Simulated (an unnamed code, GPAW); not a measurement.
**PtSeO (model structure): second-harmonic generation and kin**

How strongly does PtSeO (model structure) double the frequency of light? The structure is a model built here, which may or may not match a known phase. The cell is first relaxed with the unnamed code.

Calculated with GPAW 26.7.0; DFT, RPBE, plane-wave PAW (GPAW data sets), scalar-relativistic, independent-particle second-harmonic generation.

## Step 1: The structure

The cell holds 3 atoms: 1 Pt, 1 Se and 1 O. Its edges and angles: a = 3.324 Å, b = 3.324 Å, c = 28.391 Å, α = 90.0°, β = 90.0°, γ = 120.0°. All S replaced by O in a single layer of PtSeS. Vacuum lies along c. The height across the vacuum is the one that the program set for its solve, not the one typed.

## Step 2: Relaxation

Spectra hang on bond lengths, so the cell is first brought to its minimum.

This step: DFT, RPBE, plane-wave PAW, default files, scalar-relativistic, relaxation (unnamed code).

input.yaml reads:

```yaml
crystal:
  lattice:
    - [3.3244358446, -2.9e-09, 0.0]
    - [-1.6622179198, 2.8790458961, 0.0]
    - [0.0, 0.0, 18.54275283]
  atoms:
    - { symbol: Pt, position: [0.3333333333, 0.6666666667, 0.4968024] }
    - { symbol: Se, position: [0.0, 0.0, 0.56189807] }
    - { symbol: O, position: [0.6666666667, 0.3333333333, 0.43810193] }
  periodic: [true, true, false]
kpoints:
  mp_grid: { grid: [8, 8, 1] }
scf:
  occupations: { method: fermi_dirac, width: 0.05 }
hamiltonian:
  xc: rpbe
output:
  forces: true
  stress: true
relax:
  f_tol: 0.02
  max_steps: 50
  cell: {}
```

Started as:

```console
dft run input.yaml --threads 1 --pin off --max-ram 4096MiB --backend cpu --events-out ev --progress --plain --runs-dir out
```

Numbers of over 12 decimals in the logs are rounded to 6 here.

The program printed:

```text
[...]
F+E_penalty+E_count = -18579.38180989 eV   max|allowed force component| = 5.140e-3 eV/Å   (the final SCF, on the basis selected at the relaxed cell)
  cell:  # Å, volume = 302.8545 Å³
    - [3.509627, -3.0545543738722667e-9, 0]
    - [-1.754814, 3.039426, 0]
    - [0, 0, 28.391042]
  atoms:
    - { symbol: Pt, position: [0.333333, 0.666667, 0.321795] }
    - { symbol: Se, position: [7.472896781308913e-19, 0, 0.367578] }
    - { symbol: O, position: [0.666667, 0.333333, 0.288219] }
[key lines of the parts left out:]
SCF converged after 9 iterations
Free energy (F): -18579.381810 eV
Fermi energy:    -5.664235 eV
P = ½ c Tr σ = 0.0179 N/m
```

The job ended after 48 s (1 thread of Arm Neoverse V1, shared host; peak memory 0.45 GiB).

With the open boundary the program solves in a cell lengthened to 28.4 Å along the normal; volumes below are of that cell.

Step by step:

```
step  energy less that of the first step (eV)  largest force component (eV/Å)  volume (Å³)
   1                                   0.0000                          4.2054       271.74
   2                                  -0.5705                          0.6509       298.84
   3                                  -0.5804                          0.1232       300.81
   4                                  -0.5814                          0.0192       301.49
   5                                  -0.5814                          0.0007       301.48
  6*                                  -0.5957                          0.0019       301.48
   7                                  -0.5958                          0.0051       302.85
  8*                                  -0.5960                          0.0051       302.85
```

Relaxation steps marked * repeat the geometry before them on a plane-wave basis chosen anew for their cell, so energy and pressure can jump there.

The run keeps the 6 symmetry operations that it works with, so distortions that break them were not tested.

| cell as run | before | after | change |
| --- | --- | --- | --- |
| a (Å) | 3.324 | 3.510 | +5.6 % |
| b (Å) | 3.324 | 3.510 | +5.6 % |

The atoms that moved most (Å, along periodic axes as changes of fractional coordinates times the final cell, across vacuum about the mean position):

| atom | dx | dy | dz | length |
| --- | --- | --- | --- | --- |
| Pt1 | 0.000 | 0.000 | -0.076 | 0.076 |
| O3 | 0.000 | 0.000 | 0.059 | 0.059 |
| Se2 | 0.000 | 0.000 | 0.017 | 0.017 |

Final coordinates:

```xyz
3
Lattice="3.5096 0.0000 0.0000 -1.7548 3.0394 0.0000 0.0000 0.0000 28.3910" Properties=species:S:1:pos:R:3
Pt    0.0000    2.0263    9.1361
Se    0.0000    0.0000   10.4359
O     1.7548    1.0131    8.1828
```

The relaxation ends with a largest force component of 0.0051 eV/Å.

## Step 3: Ground state

First the ground state: is it a metal or has it a gap?

This step: DFT, RPBE, plane-wave PAW (GPAW data sets), scalar-relativistic, ground state (GPAW 26.7.0).

The cell differs from the one that the last finished run ended in (c 28.391 → 18.543 Å).

gs.py reads:

```python
from ase import Atoms
from ase.dft.bandgap import bandgap
from gpaw import GPAW, PW, FermiDirac

atoms = Atoms(['Pt', 'Se', 'O'],
              cell=[[3.509627287908, -0.000000003080, 0.000000000000],
                    [-1.754813641287, 3.039426390683, 0.000000000000],
                    [0.000000000000, 0.000000000000, 18.542752830000]],
              scaled_positions=[[0.333333333333, 0.666666666667, 0.490654627400],
                                [0.000000000000, 0.000000000000, 0.560753885800],
                                [0.666666666667, 0.333333333333, 0.439246114200]],
              pbc=[True, True, False])
atoms.calc = GPAW(mode=PW(450), xc='RPBE', kpts={'size': (7, 7, 1), 'gamma': True},
                  occupations=FermiDirac(0.05), maxiter=150, txt='gs.txt')
print('energy (eV)', atoms.get_potential_energy())
print('Fermi level (eV)', atoms.calc.get_fermi_level())
print('valence electrons', atoms.calc.get_number_of_electrons())
print('gap (eV)', bandgap(atoms.calc, output=None)[0])
print('direct gap (eV)', bandgap(atoms.calc, direct=True, output=None)[0])
atoms.calc.write('gs.gpw')
```

Started as:

```console
OMP_NUM_THREADS=1 python gs.py
```

The program printed:

```text
__  _  _
 | _ |_)|_||  |
 |__||  | ||/\| - 26.7.0

Versions:
  Python: 3.12.14
  ASE:    3.29.0
  Numpy:  2.5.5
  Scipy:  1.18.1
  Libxc:  7.0.0

Input parameters:
  mode=PW(ecut=450.000000),
  kpts=MonkhorstPack(size=(7, 7, 1), gamma=True),
  maxiter=150,
  occupations=Occupations(name='fermi-dirac', width=0.05, fixmagmom=False),
  xc=XC(name='RPBE')

Diagonalizing LCAO Hamiltonian
Converting LCAO to pw mode

[...]
|         18 |         3.200 |     0.000 |
|         19 |         3.934 |     0.000 |

Gap: 1.023 eV
Transition (v -> c):
  (s=0, k=2, n=13, [0.29, -0.14, 0.00]) -> (s=0, k=6, n=14, [0.43, 0.29, 0.00])
Direct/indirect transitions are different
Direct gap: 1.351 eV
Transition at: (s=0, k=6, n=13, [0.43, 0.29, 0.00])
vacuum-level: 3.159  # V

--- standard output ---
energy (eV) -13.652302
Fermi level (eV) -2.485847
valence electrons 28.0
gap (eV) 1.022562
direct gap (eV) 1.351174
[key lines of the parts left out:]
Converged in 16 steps
Free energy:     -13.652308
dipole moment: (-8.803398, -9.806759, 0.200250)  # |e|*Ang
```

Read-outs, printed or worked out from the files:

| Quantity | Value |
| --- | --- |
| energy | -13.65 eV |
| Fermi energy | -2.486 eV |
| gap on the k-mesh | 1.023 eV |
| direct gap on the mesh | 1.351 eV |
| electrons | 28 |

There is a gap, 1.02 eV on this mesh (points off the mesh can give less).

## Step 4: Momentum matrix elements

Second-order sums need momentum matrix elements between all pairs of bands on a mesh that isn't folded by the point group.

This step: DFT, RPBE, plane-wave PAW (GPAW data sets), scalar-relativistic, bands at fixed density, momentum matrix elements (GPAW 26.7.0).

nlo.py reads:

```python
from ase.dft.bandgap import bandgap
from gpaw import GPAW, FermiDirac
from gpaw.nlopt.matrixel import make_nlodata

calc = GPAW('gs.gpw').fixed_density(kpts={'size': (18, 18, 1), 'gamma': True}, nbands=33, convergence={'bands': 27},
                                    occupations=FermiDirac(0.001), symmetry={'point_group': False, 'time_reversal': True}, txt='nlo.txt')
print('gap (eV)', bandgap(calc, output=None)[0])
print('direct gap (eV)', bandgap(calc, direct=True, output=None)[0])
print('top band over the Fermi level (eV)', min(calc.get_eigenvalues(kpt=k)[26] for k in range(len(calc.get_ibz_k_points()))) - calc.get_fermi_level())
calc.write('nlo.gpw', mode='all')
make_nlodata('nlo.gpw', ni=0, nf=27).write('mml.npz')
```

Started as:

```console
OMP_NUM_THREADS=1 python nlo.py
```

The program printed:

```text
Diagonalizing LCAO Hamiltonian
Converting LCAO to pw mode
convergence criteria:
- Maximum integral of absolute [eigenst]ate change: 4e-08 eV^2 / valence electron
maximum number of iterations: 150

SCF iterations
|iter     |      energy | eigst |  dens |
|iter:   1||             | +2.58 |       |
|iter:   2||             | +1.02 |       |
|iter:   3||             | -0.42 |       |
[...]
|iter:   7||             | -5.95 |       |
|iter:   8||             | -6.97 |       |
|iter:   9||             | -7.55c|       |
SCF steps: 9
  __  _  _
 | _ |_)|_||  |
[...]
Python: 3.12.14
  ASE:    3.29.0
  Numpy:  2.5.5
  Scipy:  1.18.1
  Libxc:  7.0.0

Input parameters:
  mode=PW(ecut=450.000000),
  convergence={'bands': 27},
  gpts=array([18, 18, 96]),
  kpts=MonkhorstPack(size=(18, 18, 1), gamma=True),
  maxiter=150,
  nbands=33,
  occupations=Occupations(name='fermi-dirac', width=0.001, fixmagmom=False),
  parallel={},
  symmetry=Symmetry(point_group=False),
  xc=XC(name='RPBE')

--- standard output ---
gap (eV) 0.907323
direct gap (eV) 1.307110
top band over the Fermi level (eV) 11.087643
Calculating momentum matrix elements for spin channel 0.
```

Read-outs, printed or worked out from the files:

- direct gap on the mesh: 1.307 eV

## Step 5: Second-harmonic generation

The second-order response, which needs sums over three bands.

This step: DFT, RPBE, plane-wave PAW (GPAW data sets), scalar-relativistic, independent-particle second-harmonic generation (GPAW 26.7.0).

shg.py reads:

```python
import numpy as np
from gpaw.mpi import world
from gpaw.nlopt.basic import NLOData
from gpaw.nlopt.shg import get_shg

nlodata = NLOData.load('mml.npz', comm=world)
w = np.linspace(0.05, 6, 121)
for pol in ['xxy', 'xxz', 'zxx', 'zzz']:
    x = get_shg(nlodata, freqs=w, eta=0.05, pol=pol, eshift=0, gauge='lg', out_name=f'shg_{pol}.npy')
    np.savetxt(f'shg_{pol}.txt', np.c_[w, x[1].real * 1e12, x[1].imag * 1e12], fmt='%.5g', header='eV, Re and Im chi(2) in pm/V')
```

Started as:

```console
OMP_NUM_THREADS=1 python shg.py
```

The program printed:

```text

--- standard output ---
Calculating SHG spectrum (in 1 cores).
Calculation in the lg gauge for element xxy.

Calculating SHG spectrum (in 1 cores).
Calculation in the lg gauge for element xxz.

Calculating SHG spectrum (in 1 cores).
Calculation in the lg gauge for element zxx.

Calculating SHG spectrum (in 1 cores).
Calculation in the lg gauge for element zzz.
```

Numbers from this step:

```
largest chi(2) component at low energy : 156.0 nm pm/V
largest chi(2) at a resonance          : 803.3 nm pm/V
```

The |χ(2)(−2ω;ω,ω)| by pump photon energy; values in nm pm/V:

| pump photon energy (eV) | xxy | xxz | zxx | zzz |
| --- | --- | --- | --- | --- |
| 0.5 | 164 | 281 | 65.1 | 104 |
| 1.0 | 470 | 322 | 83.3 | 150 |
| 1.5 | 366 | 320 | 255 | 120 |
| 2.0 | 175 | 33.4 | 135 | 67.7 |
| 2.5 | 118 | 47.7 | 267 | 24.9 |
| 3.0 | 81.9 | 211 | 109 | 178 |
| 3.5 | 207 | 213 | 152 | 221 |
| 4.0 | 203 | 127 | 324 | 91.3 |
| 4.5 | 70.4 | 15.7 | 239 | 29.7 |
| 5.0 | 22.9 | 25.5 | 68.3 | 128 |
| 5.5 | 3.64 | 29.9 | 35.0 | 57.7 |
| 6.0 | 10.6 | 10.1 | 80.5 | 81.8 |

## Step 6: Shift current

The shift current is the intrinsic part of the bulk photovoltaic effect.

This step: DFT, RPBE, plane-wave PAW (GPAW data sets), scalar-relativistic, independent-particle shift current (GPAW 26.7.0).

shift.py reads:

```python
import numpy as np
from gpaw.mpi import world
from gpaw.nlopt.basic import NLOData
from gpaw.nlopt.shift import get_shift

nlodata = NLOData.load('mml.npz', comm=world)
w = np.linspace(0.0, 8, 121)
for pol in ['xxy', 'xxz', 'zxx', 'zzz']:
    x = get_shift(nlodata, freqs=w, eta=0.1, pol=pol, eshift=0, Etol=0.01, out_name=f'shift_{pol}.npy')
    np.savetxt(f'shift_{pol}.txt', np.c_[w, x[1].real * 1e6], fmt='%.5g', header='eV, sigma in uA/V^2')
```

Started as:

```console
OMP_NUM_THREADS=1 python shift.py
```

The program printed:

```text

--- standard output ---
Calculating shift current (in 1 cores).
Calculation for element xxy.

Calculating shift current (in 1 cores).
Calculation for element xxz.

Calculating shift current (in 1 cores).
Calculation for element zxx.

Calculating shift current (in 1 cores).
Calculation for element zzz.
```

This step gave:

| Property | Result |
| --- | --- |
| largest shift conductivity in size | 30.38 nm uA/V² |

Table of shift-current conductivity by photon energy; values in nm uA/V²:

```csv
photon energy (eV),xxy,xxz,zxx,zzz
0.00,0,0,0,0
0.25,-0.141,0.0184,0.127,0.0348
0.50,-0.324,0.0463,0.295,0.0842
0.75,-0.633,0.105,0.584,0.182
1.00,-1.36,0.284,1.29,0.467
1.25,-4.95,1.50,4.90,2.47
1.50,-17.2,3.61,18.3,5.60
1.75,-10.8,1.00,9.48,2.68
2.00,-10.6,2.53,9.84,1.33
2.25,-16.9,4.36,14.1,0.889
2.50,-27.8,3.53,11.5,-0.0762
2.75,-21.5,2.44,10.2,-0.521
3.00,-17.0,-2.19,6.72,-0.707
3.25,-13.6,-4.07,5.69,-0.243
3.50,0.805,-6.07,5.79,-1.85
3.75,1.74,-12.3,2.84,-4.48
4.00,2.26,-11.5,1.40,-2.93
4.25,-0.830,-9.87,2.02,-0.686
4.50,0.458,-7.91,4.65,0.716
4.75,-1.29,-2.91,2.86,0.605
5.00,-1.33,-3.30,3.97,1.50
5.25,0.332,-3.99,3.22,-0.419
5.50,0.557,0.0518,2.37,2.17
5.75,0.945,0.497,2.43,5.73
6.00,4.00,-2.52,3.04,6.45
6.25,3.90,-7.82,5.12,-1.05
6.50,1.86,-6.89,5.92,2.70
6.75,-0.706,-6.53,3.68,-1.82
7.00,1.44,-6.13,4.15,-0.0282
7.25,2.66,-4.48,4.72,0.825
7.50,1.77,-6.41,0.567,1.74
7.75,-3.02,-7.63,1.29,1.99
8.00,-2.51,-3.50,-2.79,0.426
```

## Step 7: Broadening in the shift current, 0.2 eV

Only the lines' width or shape changes, not the transitions.

shift.py reads:

```python
import numpy as np
from gpaw.mpi import world
from gpaw.nlopt.basic import NLOData
from gpaw.nlopt.shift import get_shift

nlodata = NLOData.load('mml.npz', comm=world)
w = np.linspace(0.0, 8, 121)
for pol in ['xxy', 'xxz']:
    x = get_shift(nlodata, freqs=w, eta=0.2, pol=pol, eshift=0, Etol=0.01, out_name=f'shift_{pol}.npy')
    np.savetxt(f'shift_{pol}.txt', np.c_[w, x[1].real * 1e6], fmt='%.5g', header='eV, sigma in uA/V^2')
```

Started as:

```console
OMP_NUM_THREADS=1 python shift.py
```

The program printed:

```text

--- standard output ---
Calculating shift current (in 1 cores).
Calculation for element xxy.

Calculating shift current (in 1 cores).
Calculation for element xxz.
```

This step gave:

| Item | Value |
| --- | --- |
| largest shift conductivity in size | 22.04 nm uA/V² |

Shift-current conductivity against photon energy; values in nm uA/V²:

| photon energy (eV) | xxy | xxz |
| --- | --- | --- |
| 0.0 | 0 | 0 |
| 0.2 | -0.218 | 0.0276 |
| 0.4 | -0.472 | 0.0633 |
| 0.6 | -0.819 | 0.120 |
| 0.8 | -1.38 | 0.230 |
| 1.0 | -2.47 | 0.484 |
| 1.2 | -5.20 | 1.22 |
| 1.4 | -11.4 | 2.57 |
| 1.6 | -13.6 | 1.47 |
| 1.8 | -10.7 | 1.23 |
| 2.0 | -11.0 | 2.23 |
| 2.2 | -14.1 | 3.33 |
| 2.4 | -19.0 | 2.91 |
| 2.6 | -21.8 | 2.29 |
| 2.8 | -17.3 | 0.645 |
| 3.0 | -14.6 | -1.57 |
| 3.2 | -12.4 | -3.16 |
| 3.4 | -5.97 | -5.12 |
| 3.6 | -1.56 | -8.11 |
| 3.8 | 0.849 | -11.0 |
| 4.0 | 0.995 | -10.7 |
| 4.2 | -0.217 | -9.45 |
| 4.4 | 0.00250 | -8.05 |
| 4.6 | -0.876 | -5.29 |
| 4.8 | -1.04 | -3.36 |
| 5.0 | -1.15 | -3.97 |
| 5.2 | -0.678 | -4.53 |
| 5.4 | 0.277 | -1.76 |
| 5.6 | 0.750 | -0.913 |
| 5.8 | 1.55 | -1.05 |
| 6.0 | 2.76 | -3.14 |
| 6.2 | 2.93 | -6.04 |
| 6.4 | 2.50 | -6.73 |
| 6.6 | 0.772 | -6.34 |
| 6.8 | 0.238 | -6.25 |
| 7.0 | 1.31 | -5.78 |
| 7.2 | 2.05 | -5.06 |
| 7.4 | 1.65 | -5.26 |
| 7.6 | 0.343 | -5.83 |
| 7.8 | -2.30 | -6.15 |
| 8.0 | -2.11 | -4.10 |

## Step 8: Summary of results

| Quantity | Value |
| --- | --- |
| largest chi(2) component at low energy (second-harmonic generation, xxz) | 156 nm pm/V |
| largest shift conductivity in size (shift current) | 30.4 nm uA/V² |
| largest shift conductivity in size (broadening in the shift current, 0.2 eV) | 22.0 nm uA/V² |

The largest component at low energy is 156 nm pm/V; the highest resonance of the components run reaches 803 nm pm/V on the program's fine grid, a height that hangs on mesh and broadening. Heights and fine structure depend on the k-mesh and the broadening typed. These are independent-particle sums without local fields or excitons, and a gap that is too small makes χ(2) too large. The scripts print values over the cell's volume; the tables give them times the cell height, 1.85 nm. Far below the gap xxz and zxx should agree (Kleinman symmetry); they don't here, so these values are doubtful. Spin-orbit coupling is left out although heavy atoms are present.

[Machine, clock and banner lines and Python warnings are left out of the logs.]

[Logs are printed without paths, hosts, clocks, repeated set-up lines and the standing remarks that a program may print on its own settings, such as how far it seeks lower states.]

[Hosts, paths, dates, database ids (printed as entryN), source tags and the programs' standing remarks are cut or masked in the printed files.]
